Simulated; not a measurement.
# SrAl2S4 (Cccm): the host for defect calculations

Before any defect goes in: SrAl2S4 (Cccm) at rest, and how it screens a charge.

Program: an electronic-structure code. Level of theory: plane-wave PAW DFPT, PBEsol; dielectric tensors, Born charges and zone-centre modes of the host, in the first sound run; inputs show where later runs differ. Results are calculated unless marked as measured.

## Step 1: Set-up

The structure is orthorhombic, space group Cccm (No. 66). Conventional cell: a = 5.917 Å, b = 10.367 Å, c = 10.415 Å, α = 90.00°, β = 90.00°, γ = 90.00°. Nearest to Sr lie 8 S at 3.07 to 3.11 Å. Nearest to Al lie 4 S at 2.25 to 2.29 Å. S has 2 Al at 2.25 to 2.29 Å and 2 Sr at 3.07 Å nearest. Nearest to S lie 2 Al at 2.27 Å and 2 Sr at 3.11 Å. Farther neighbours and most contacts between anions are not listed.

## Step 2: Dielectric tensors of the host

The response to a uniform electric field gives the electronic dielectric tensor.

The input, eps/input.yaml:

```yaml
crystal:
  lattice:
    - [2.9585428158, -5.1834085452, 0.0]
    - [2.9585428158, 5.1834085452, 0.0]
    - [0.0, 0.0, 10.4147745214]
  atoms:
    - { symbol: Sr, position: [0.5, 0.5, 0.25] }
    - { symbol: Sr, position: [0.5, 0.5, 0.75] }
    - { symbol: Al, position: [0.7627812155, 0.2396273629, 0.0] }
    - { symbol: Al, position: [0.2372187845, 0.7603726371, 0.0] }
    - { symbol: Al, position: [0.7603726371, 0.2372187845, 0.5] }
    - { symbol: Al, position: [0.2396273629, 0.7627812155, 0.5] }
    - { symbol: S, position: [0.3527276936, 0.1821343324, 0.0] }
    - { symbol: S, position: [0.6472723064, 0.8178656676, 0.0] }
    - { symbol: S, position: [0.8178656676, 0.6472723064, 0.5] }
    - { symbol: S, position: [0.1821343324, 0.3527276936, 0.5] }
    - { symbol: S, position: [0.5, 0.0, 0.3348619159] }
    - { symbol: S, position: [0.0, 0.5, 0.1651380841] }
    - { symbol: S, position: [0.5, 0.0, 0.6651380841] }
    - { symbol: S, position: [0.0, 0.5, 0.8348619159] }
basis:
  ecutwfc: 420
hamiltonian:
  xc: pbesol
kpoints:
  mp_grid: { grid: [5, 5, 3] }
scf:
  occupations: { method: fixed }
  max_iter: 100
phonons:
  method: dfpt
  dielectric: true
  rigid_motions: translations
```

Command:

```bash
$ dft run input.yaml --threads 8 --pin off --max-ram 22609MiB --backend cpu --events-out ev --progress --plain --runs-dir out
```

Numbers of over 12 decimals in the logs are rounded to 6 here.

Output:

```text
[... repeated set-up lines and file paths are left out, and long positions are rounded to six places ...]
Engine: dft, aarch64-unknown-linux-gnu
Pseudopotentials: kind: paw
Pseudopotential: Sr, paw, valence charge 10, recommended cutoff 420 eV (normal), Sr.paw
Pseudopotential: Al, paw, valence charge 3, recommended cutoff 420 eV (normal), Al.paw
Pseudopotential: S, paw, valence charge 6, recommended cutoff 420 eV (normal), S.paw
Functional definition: PBEsol
  exchange = pbesol_x
  correlation = pbesol_c
Crystal: 14 atoms, lattice volume = 319.428 Å³
Basis set: ecut = 420 eV, 6223 PW (Γ), exchange–correlation on 80×80×144 points (8 copies of the dense FFT grid, shifted against one another)
Bands: 54, of which v1, the nominal top of the filled ones, is band 40 counted from 1 (39 counted from 0)
Symmetry: 8 space group operations
k-points: 38 of 75 (irreducible under 1 space group operation, time reversal used)
Non-local potential: Sr, projectors of the file, l = 0: 3, l = 1: 2, l = 2: 2
Non-local potential: Al, projectors of the file, l = 0: 2, l = 1: 2, l = 2: 1
Non-local potential: S, projectors of the file, l = 0: 2, l = 1: 2, l = 2: 2
PAW form: soft (Blöchl's): semilocal exchange-correlation on the pseudo side does not see the compensation charge
PAW frozen core: Sr, regenerated for the run's functional, and the local potential with it (the file was generated under x = pbe(κ = 0.804, μ = 0.219515), c = pbe(β = 0.066725))
PAW frozen core: Al, regenerated for the run's functional, and the local potential with it (the file was generated under x = pbe(κ = 0.804, μ = 0.219515), c = pbe(β = 0.066725))
PAW frozen core: S, regenerated for the run's functional, and the local potential with it (the file was generated under x = pbe(κ = 0.804, μ = 0.219515), c = pbe(β = 0.066725))
PAW one-centre angular grid: Sr, 110 points (default); XC on 64 Gauss nodes
PAW one-centre angular grid: Al, 110 points (default); XC on 64 Gauss nodes
PAW one-centre angular grid: S, 110 points (default); XC on 64 Gauss nodes
Initial density: superposition of atomic densities (neutral atoms: chi_scale 0, normalization atom), corrected by the library's trained network
Initial wavefunctions: pseudopotential atomic-orbital guess
Functional: x = pbesol(κ = 0.804, μ = 0.123457), c = pbesol(β = 0.046)
SCF iter   1: F=—  HF=-16182.459726 eV  |F-HF|=—  |Δ(HF+E_count)|=         —  Δρ=3.73e-3  dr2=7.14e-2  ethr=1.77e-3  ⟨swp⟩=6.0  Hψ=8790  notcnv=0  defer=421
preconditioner: auto → Resta (q_TF=auto, 2.166 Å⁻¹)  ε∞=3.5  [insulator: Δε(μ)=3.735 eV  Ē_g=11.481 eV  n_scr=42 (ndim 8)  ℏωp=18.1 eV  f_vac=0.036  ε∞_Penn≈3.5]
SCF iter   2: F=—  HF=-16182.443623 eV  |F-HF|=—  |Δ(HF+E_count)|=   1.61e-2  Δρ=1.49e-3  dr2=1.02e-2  ethr=8.93e-5  ⟨swp⟩=2.9  Hψ=3365  notcnv=0  defer=455
SCF iter   3: F=—  HF=-16182.442532 eV  |F-HF|=—  |Δ(HF+E_count)|=   1.09e-3  Δρ=3.97e-4  dr2=4.74e-4  ethr=1.27e-5  ⟨swp⟩=3.4  Hψ=2865  notcnv=0  defer=455
SCF iter   4: F=—  HF=-16182.442671 eV  |F-HF|=—  |Δ(HF+E_count)|=   1.39e-4  Δρ=5.29e-5  dr2=8.27e-6  ethr=5.92e-7  ⟨swp⟩=2.3  Hψ=3104  notcnv=0  defer=455
SCF iter   5: F=—  HF=-16182.442689 eV  |F-HF|=—  |Δ(HF+E_count)|=   1.79e-5  Δρ=1.05e-5  dr2=6.57e-7  ethr=1.03e-8  ⟨swp⟩=2.0  Hψ=3165  notcnv=0  defer=453
SCF iter   6: F=—  HF=-16182.442841 eV  |F-HF|=—  |Δ(HF+E_count)|=   1.52e-4  Δρ=3.53e-6  dr2=9.36e-8  ethr=8.22e-10  ⟨swp⟩=2.0  Hψ=3030  notcnv=0  defer=444
SCF iter   7: F=—  HF=-16182.442842 eV  |F-HF|=—  |Δ(HF+E_count)|=   2.72e-7  Δρ=1.44e-6  dr2=1.55e-8  ethr=1.17e-10  ⟨swp⟩=2.0  Hψ=3102  notcnv=0  defer=444
SCF iter   8: F=—  HF=-16182.442842 eV  |F-HF|=—  |Δ(HF+E_count)|=   3.57e-8  Δρ=5.18e-7  dr2=1.50e-9  ethr=1.93e-11  ⟨swp⟩=2.0  Hψ=3066  notcnv=0  defer=444
SCF iter   9: F=-16182.442842 eV  HF=-16182.442842 eV  |F-HF|=2.00e-11  |Δ(HF+E_count)|=   1.46e-9  Δρ=1.18e-7  dr2=6.25e-11  ethr=1.00e-12  ⟨swp⟩=21.0  Hψ=20391  notcnv=0
SCF 1 converged in 9 iterations: F = -16182.442842 eV  dr2 = 6.25e-11
  greatest PAW one-centre occupation: 0.986 electrons in one spin orbital (limit 2), on the Sr atom at site 1 (counted from 0), in its partial waves of l = 0
NSCF: frozen V_eff on 9 k-points
DFPT response loops at Γ: preconditioner auto → Resta (q_TF=auto, 2.166 Å⁻¹)  ε∞=4.0 (no band partly filled); β = 1.00, the filter's whole step (`scf.mixing.beta` (0.50) is not read by the response loops at its default; [...]
── the response to a field inside a basis, on 6×6×4 k-points: an SCF that follows is theirs, and a resumed run solves both again ──
Bands: 41, of which v1, the nominal top of the filled ones, is band 40 counted from 1 (39 counted from 0)
k-points: 24 of 144
Initial density: handed on by an earlier stage of this run
Initial wavefunctions: pseudopotential atomic-orbital guess (no wavefunctions were taken with the density)
Eigensolver: Dense (24 Hₖ)
SCF iter   1: F=—  HF=-16182.183859 eV  |F-HF|=—  |Δ(HF+E_count)|=         —  Δρ=4.30e-4  dr2=2.25e-4  ethr=1.00e-1
SCF iter   2: F=—  HF=-16182.183910 eV  |F-HF|=—  |Δ(HF+E_count)|=   5.07e-5  Δρ=2.28e-4  dr2=6.56e-5  ethr=2.82e-7
SCF iter   3: F=—  HF=-16182.183940 eV  |F-HF|=—  |Δ(HF+E_count)|=   3.03e-5  Δρ=2.30e-5  dr2=1.58e-6  ethr=8.20e-8
SCF iter   4: F=—  HF=-16182.183940 eV  |F-HF|=—  |Δ(HF+E_count)|=   3.99e-7  Δρ=5.09e-6  dr2=1.42e-7  ethr=1.97e-9
SCF iter   5: F=-16182.183940 eV  HF=-16182.183940 eV  |F-HF|=2.35e-8  |Δ(HF+E_count)|=   8.58e-8  Δρ=1.17e-6  dr2=1.41e-8  ethr=1.77e-10
SCF 1 converged in 5 iterations: F = -16182.183940 eV  dr2 = 1.41e-8
DFPT response loops at Γ: preconditioner auto → Resta (q_TF=auto, 2.166 Å⁻¹)  ε∞=3.9 (no band partly filled); β = 1.00, the filter's whole step (`scf.mixing.beta` (0.50) is not read by the response loops at its default; [...]
SCF converged after 9 iterations
Free energy (F): -16182.442842 eV
Harris-Foulkes:  -16182.442842 eV  (|F-HF|=2.00e-11)
Internal energy: -16182.442842 eV  (E = F + TS)
E sigma→0 (E₀):  -16182.442842 eV
Fermi energy:    4.434259 eV
--- Per-component energies (eV) ---
  E_band       = -245.944973
  E_kinetic    = 1445.858272
  E_local      = -2569.031408  (includes V_loc(G=0)·N_el)
  E_nonlocal   = 675.666912
  E_hartree    = 742.719265
  E_xc         = -1275.422629
  E_vxc        = -1145.816975  (∫ρ·V_xc dr)
  E_paw        = -11781.869186  (= ΣΔE_a)
  E_vpaw       = -138.060234  (= ΣTr[D̂ρ^β])
  E_aug_tail   = 0.000000  (compensation charges beyond the density's cutoff)
  E_ewald      = -3421.204912
  E_core_change = 0.840845  (= ΣΔE_core)
  E_smearing   = -0.000000  (= −TS)
  E_closure    = -0.000000  (closes the sum)
  Σ components = -16182.442842   (vs F -16182.442842, Δ=0.00e0)
--- Band table (eV; the first three rows and the last of 38) ---
  k-point 0: bands = ["-29.0553", "-29.0547", "-11.2307", "-11.1414", [... 46 left out ...] "10.4873", "10.8360", "10.9942", "10.9988"]
  k-point 1: bands = ["-29.0551", "-29.0548", "-11.2058", "-11.1541", [... 46 left out ...] "10.5207", "10.5885", "10.7987", "10.8343"]
  [... further k-points left out ...]
--- Phonons (Γ-DFPT): 12 representative perturbations + reference, on 38 of 75 k-points (Σ response iterations 45) ---
  k mesh reduced under 1 symmetry operation, with k and −k counted as one. Each operation leaves every solved perturbation unchanged. A smaller set is not considered because the run solves the response to a homogeneous field
  ASR residual: 1.128e-4 → 0.000e0 eV/Å²; symmetrization residual: 3.774e-6 eV/Å²
  ASR residual per site (eV/Å²): 1.13e-4 1.13e-4 3.18e-5 3.18e-5 3.18e-5 3.18e-5 6.67e-5 6.67e-5 6.67e-5 6.67e-5 9.20e-5 9.20e-5 9.20e-5 9.20e-5
  Γ frequencies (cm⁻¹): 0.00 0.00 0.00 58.67 79.70 81.43 85.00 91.36 107.11 124.27 124.62 130.89 138.35 138.96 162.05 164.53 169.82 173.60 181.54 195.50 202.64 205.41 206.05 212.31 276.14 276.82 300.28 308.45 348.29 348.67 360.66 367.54 370.22 372.65 384.73 [...]
  ε∞ (high-frequency dielectric tensor):
        5.152246     0.000000     0.000000
        0.000000     4.649081     0.000000
        0.000000     0.000000     4.644398
  ε⁰ (static dielectric tensor: ions relaxed, cell fixed):
        9.324834     0.000000    -0.000000
        0.000000     8.464653    -0.000000
       -0.000000    -0.000000     7.922155
  ε⁰ − ε∞ (ionic part):
        4.172588     0.000000    -0.000000
        0.000000     3.815571    -0.000000
       -0.000000    -0.000000     3.277758
  softest optical mode at Γ: 58.67 cm⁻¹; the repairs (sum rule, projections) moved no ω² at Γ by more than (1.56 cm⁻¹)²
  Born effective charges Z* (e; rows j = field, columns β = displacement):
    site 0:
         1.92217    0.00000    0.00000
        -0.00000    2.80934    0.00000
         0.00000    0.00000    2.85743
    site 1:
         1.92217    0.00000    0.00000
        -0.00000    2.80934    0.00000
         0.00000    0.00000    2.85743
    site 2:
         3.24206    0.22364    0.00000
        -0.00642    2.05863    0.00000
         0.00000    0.00000    2.02038
    site 3:
         3.24206    0.22364    0.00000
        -0.00642    2.05863    0.00000
         0.00000    0.00000    2.02038
    site 4:
         3.24206   -0.22364    0.00000
         0.00642    2.05863    0.00000
         0.00000    0.00000    2.02038
    site 5:
         3.24206   -0.22364    0.00000
         0.00642    2.05863    0.00000
         0.00000    0.00000    2.02038
    site 6:
        -2.10036   -0.19458    0.00000
        -0.18420   -1.99248    0.00000
         0.00000    0.00000   -1.48041
    site 7:
        -2.10036   -0.19458    0.00000
        -0.18420   -1.99248    0.00000
         0.00000    0.00000   -1.48041
    site 8:
        -2.10036    0.19458    0.00000
         0.18420   -1.99248    0.00000
         0.00000    0.00000   -1.48041
    site 9:
        -2.10036    0.19458    0.00000
         0.18420   -1.99248    0.00000
         0.00000    0.00000   -1.48041
    site 10:
        -2.10279   -0.27873    0.00000
[...]
site 11:
[...]
site 12:
[...]
site 13:
[...]
Z* charge neutrality: 2.835e-2 e pre-enforcement
  solved inside a basis spanned on kpoints, on 6×6×4 k-points, its susceptibility summed on 10×10×6: ε∞ is read to err by 2.3e-2, Z* by 1.6e-2 e (field_mesh: kpoints solves on kpoints); Z* is corrected for what the basis lacks
  optical modes at Γ without the LO–TO term, one row a degenerate level:
      ω (cm⁻¹)  modes    IR ((D/Å)²/amu)
[...]
optical modes at Γ + LO–TO along q̂ = [1.0000, 0.0000, 0.0000]:
      ω (cm⁻¹)  modes    IR ((D/Å)²/amu)
[...]
optical modes at Γ + LO–TO along q̂ = [0.0000, 1.0000, 0.0000]:
      ω (cm⁻¹)  modes    IR ((D/Å)²/amu)
[...]
optical modes at Γ + LO–TO along q̂ = [0.0000, 0.0000, 1.0000]:
      ω (cm⁻¹)  modes    IR ((D/Å)²/amu)
[...]
360.66      1             0.0000
        367.54      1             0.0000
        370.22      1             0.0000
        372.65      1             0.0000
        384.73      1            42.4783
        387.09      1             8.1630
        450.02      1            18.8184
        450.46      1            19.1234
        483.47      1            29.6687
        485.15      1             0.0000
        505.79      1             0.0000
        512.00      1             0.0000
```

Elapsed: 3.8 min, on 8 threads of Arm Neoverse V2, shared host; peak memory 3.5 GiB.

Electronic dielectric tensor:

```
5.15 0.00 0.00
0.00 4.65 0.00
0.00 0.00 4.64
```

Static dielectric tensor:

```
9.32 0.00 0.00
0.00 8.46 0.00
0.00 0.00 7.92
```

The principal values of the electronic dielectric tensor are 4.64, 4.65 and 5.15. The principal values of the static dielectric tensor are 7.92, 8.46 and 9.32.

## Step 3: Primitive cell on a dense mesh

A dense mesh gives the host's converged energy, against which the supercell's sampling is tested.

This step: plane-wave PAW DFT, PBEsol; single point of the host's primitive cell on a dense mesh.

dense/input.yaml, as its differences from eps/input.yaml of step 2:

```diff
@@ -22,2 +22,3 @@
   ecutwfc: 420
+  xc_grid: 2
 hamiltonian:
@@ -25,9 +26,5 @@
 kpoints:
-  mp_grid: { grid: [5, 5, 3] }
+  mp_grid: { grid: [6, 6, 3] }
 scf:
-  occupations: { method: fixed }
-  max_iter: 100
-phonons:
-  method: dfpt
-  dielectric: true
-  rigid_motions: translations
+  occupations: { method: fermi_dirac, width: 0.01 }
+  max_iter: 80
```

Output:

```text
[...]
Crystal: 14 atoms, lattice volume = 319.428 Å³
Basis set: ecut = 420 eV, 6223 PW (Γ), exchange–correlation on 80×80×144 points (8 copies of the dense FFT grid, shifted against one another)
Bands: 54, of which v1, the nominal top of the filled ones, is band 40 counted from 1 (39 counted from 0)
Symmetry: 8 space group operations
[...]
k-points: 26 of 108
[...]
SCF iter   1: F=—  HF=-16182.461742 eV  |F-HF|=—  |Δ(HF+E_count)|=         —  Δρ=3.76e-3  dr2=7.16e-2  ethr=1.77e-3  ⟨swp⟩=10.2  Hψ=8398  notcnv=0  defer=11
[...]
SCF iter   3: F=—  HF=-16182.442491 eV  |F-HF|=—  |Δ(HF+E_count)|=   1.20e-3  Δρ=4.03e-4  dr2=4.67e-4  ethr=1.33e-5  ⟨swp⟩=3.2  Hψ=2200  notcnv=0  defer=66
automatic band count: iteration 3 solves 49 bands in place of 54: the levels show a gap, and the empty bands left out lie too high to hold charge; the band table lists the bands solved (type scf.n_extra_bands for more)
SCF iter   4: F=—  HF=-16182.442633 eV  |F-HF|=—  |Δ(HF+E_count)|=   1.42e-4  Δρ=7.18e-5  dr2=1.89e-5  ethr=5.84e-7  ⟨swp⟩=2.4  Hψ=2088  notcnv=0  defer=66
[...]
SCF iter   6: F=-16182.442878 eV  HF=-16182.442877 eV  |F-HF|=4.25e-7  |Δ(HF+E_count)|=   2.19e-6  Δρ=4.36e-6  dr2=1.33e-7  ethr=3.99e-10  ⟨swp⟩=3.0  Hψ=3353  notcnv=0
SCF 1 converged in 6 iterations: F = -16182.442878 eV  dr2 = 1.33e-7
[...]
SCF converged after 6 iterations
Free energy (F): -16182.442878 eV
[...]
Internal energy: -16182.442878 eV  (E = F + TS)
E sigma→0 (E₀):  -16182.442878 eV
Fermi energy:    6.350985 eV
[...]
```

Elapsed: 3.1 s, on 8 threads; peak memory 1.2 GiB.

## Step 4: Self-consistent run

This step: plane-wave PAW DFT, PBEsol; single point of the defect-free supercell, a test of its k-points.

System of this step: SrAl2S4 (Cccm). The cell holds 56 atoms: 8 Sr, 16 Al and 32 S. Its edges and angles: a = 14.695 Å, b = 11.978 Å, c = 11.937 Å, α = 75.8°, β = 52.2°, γ = 52.0°.

The input, pristine.sampling/input.yaml:

```yaml
crystal:
  lattice:
    - [0.0, 10.3668170904, 10.4147745214]
    - [5.9170856315, 0.0, 10.4147745214]
    - [5.9170856315, 10.3668170904, 0.0]
  atoms:
    - { symbol: Sr, position: [0.375, 0.875, 0.125] }
    - { symbol: Sr, position: [0.375, 0.875, 0.625] }
    - { symbol: Sr, position: [0.875, 0.375, 0.125] }
    - { symbol: Sr, position: [0.875, 0.375, 0.625] }
    - { symbol: Sr, position: [0.125, 0.625, 0.375] }
    - { symbol: Sr, position: [0.125, 0.625, 0.875] }
    - { symbol: Sr, position: [0.625, 0.125, 0.375] }
    - { symbol: Sr, position: [0.625, 0.125, 0.875] }
    - { symbol: Al, position: [0.1186093923, 0.8813906077, 0.1198136814] }
    - { symbol: Al, position: [0.1186093923, 0.8813906077, 0.6198136814] }
    - { symbol: Al, position: [0.6186093923, 0.3813906077, 0.1198136814] }
    - { symbol: Al, position: [0.6186093923, 0.3813906077, 0.6198136814] }
    - { symbol: Al, position: [0.3813906077, 0.6186093923, 0.3801863186] }
    - { symbol: Al, position: [0.3813906077, 0.6186093923, 0.8801863186] }
    - { symbol: Al, position: [0.8813906077, 0.1186093923, 0.3801863186] }
    - { symbol: Al, position: [0.8813906077, 0.1186093923, 0.8801863186] }
    - { symbol: Al, position: [0.3698136814, 0.1301863186, 0.3686093923] }
    - { symbol: Al, position: [0.3698136814, 0.1301863186, 0.8686093923] }
    - { symbol: Al, position: [0.8698136814, 0.6301863186, 0.3686093923] }
    - { symbol: Al, position: [0.8698136814, 0.6301863186, 0.8686093923] }
    - { symbol: Al, position: [0.1301863186, 0.3698136814, 0.1313906077] }
    - { symbol: Al, position: [0.1301863186, 0.3698136814, 0.6313906077] }
    - { symbol: Al, position: [0.6301863186, 0.8698136814, 0.1313906077] }
    - { symbol: Al, position: [0.6301863186, 0.8698136814, 0.6313906077] }
    - { symbol: S, position: [0.3236361532, 0.6763638468, 0.0910671662] }
    - { symbol: S, position: [0.3236361532, 0.6763638468, 0.5910671662] }
    - { symbol: S, position: [0.8236361532, 0.1763638468, 0.0910671662] }
    - { symbol: S, position: [0.8236361532, 0.1763638468, 0.5910671662] }
    - { symbol: S, position: [0.1763638468, 0.8236361532, 0.4089328338] }
    - { symbol: S, position: [0.1763638468, 0.8236361532, 0.9089328338] }
    - { symbol: S, position: [0.6763638468, 0.3236361532, 0.4089328338] }
    - { symbol: S, position: [0.6763638468, 0.3236361532, 0.9089328338] }
    - { symbol: S, position: [0.3410671662, 0.1589328338, 0.0736361532] }
    - { symbol: S, position: [0.3410671662, 0.1589328338, 0.5736361532] }
    - { symbol: S, position: [0.8410671662, 0.6589328338, 0.0736361532] }
    - { symbol: S, position: [0.8410671662, 0.6589328338, 0.5736361532] }
    - { symbol: S, position: [0.1589328338, 0.3410671662, 0.4263638468] }
    - { symbol: S, position: [0.1589328338, 0.3410671662, 0.9263638468] }
    - { symbol: S, position: [0.6589328338, 0.8410671662, 0.4263638468] }
    - { symbol: S, position: [0.6589328338, 0.8410671662, 0.9263638468] }
    - { symbol: S, position: [0.4174309579, 0.9174309579, 0.3325690421] }
    - { symbol: S, position: [0.4174309579, 0.9174309579, 0.8325690421] }
    - { symbol: S, position: [0.9174309579, 0.4174309579, 0.3325690421] }
    - { symbol: S, position: [0.9174309579, 0.4174309579, 0.8325690421] }
    - { symbol: S, position: [0.0825690421, 0.0825690421, 0.1674309579] }
    - { symbol: S, position: [0.0825690421, 0.0825690421, 0.6674309579] }
    - { symbol: S, position: [0.5825690421, 0.5825690421, 0.1674309579] }
    - { symbol: S, position: [0.5825690421, 0.5825690421, 0.6674309579] }
    - { symbol: S, position: [0.0825690421, 0.5825690421, 0.1674309579] }
    - { symbol: S, position: [0.0825690421, 0.5825690421, 0.6674309579] }
    - { symbol: S, position: [0.5825690421, 0.0825690421, 0.1674309579] }
    - { symbol: S, position: [0.5825690421, 0.0825690421, 0.6674309579] }
    - { symbol: S, position: [0.4174309579, 0.4174309579, 0.3325690421] }
    - { symbol: S, position: [0.4174309579, 0.4174309579, 0.8325690421] }
    - { symbol: S, position: [0.9174309579, 0.9174309579, 0.3325690421] }
    - { symbol: S, position: [0.9174309579, 0.9174309579, 0.8325690421] }
basis:
  ecutwfc: 420
  xc_grid: 2
hamiltonian:
  xc: pbesol
kpoints:
  mp_grid: { grid: [1, 1, 1], shift: [0.25, 0.25, 0.25] }
scf:
  occupations: { method: fermi_dirac, width: 0.01 }
  max_iter: 80
```

Output:

```text
[...]
Crystal: 56 atoms, lattice volume = 1277.713 Å³
Basis set: ecut = 420 eV, 24919 PW (Γ), exchange–correlation on 200×162×160 points (8 copies of the dense FFT grid, shifted against one another)
Bands: 216, of which v1, the nominal top of the filled ones, is band 160 counted from 1 (159 counted from 0)
Symmetry: 8 space group operations
k-points: 1
[...]
SCF iter   1: F=—  HF=-64729.795423 eV  |F-HF|=—  |Δ(HF+E_count)|=         —  Δρ=3.82e-3  dr2=2.98e-1  ethr=1.77e-3  ⟨swp⟩=11.0  Hψ=1308  notcnv=0  defer=6
[...]
SCF iter   6: F=-64729.715223 eV  HF=-64729.715222 eV  |F-HF|=1.00e-6  |Δ(HF+E_count)|=   5.14e-6  Δρ=4.58e-6  dr2=5.63e-7  ethr=3.13e-10  ⟨swp⟩=3.0  Hψ=510  notcnv=0
SCF 1 converged in 6 iterations: F = -64729.715223 eV  dr2 = 5.63e-7
[...]
SCF converged after 6 iterations
Free energy (F): -64729.715223 eV
[...]
Internal energy: -64729.715223 eV  (E = F + TS)
E sigma→0 (E₀):  -64729.715223 eV
Fermi energy:    6.371752 eV
[...]
```

The job ended after 3.4 s (8 threads; peak memory 1.9 GiB; 23 s of CPU time).

Numbers from this step:

- energy over dense mesh: 0.001005 eV/atom

(Continued in part 2 of 3.)

[Logs are printed without paths, hosts, clocks, repeated set-up lines and the standing remarks that a program may print on its own settings, such as how far it seeks lower states.]

[Hosts, paths, dates, database ids (printed as entryN), source tags and the programs' standing remarks are cut or masked in the printed files.]

[Runs of the host that timed out are not shown.]

[For some hosts the program warned that the k-mesh of the response run may be too coarse for force constants and the static dielectric constant; such warnings are not always shown.]
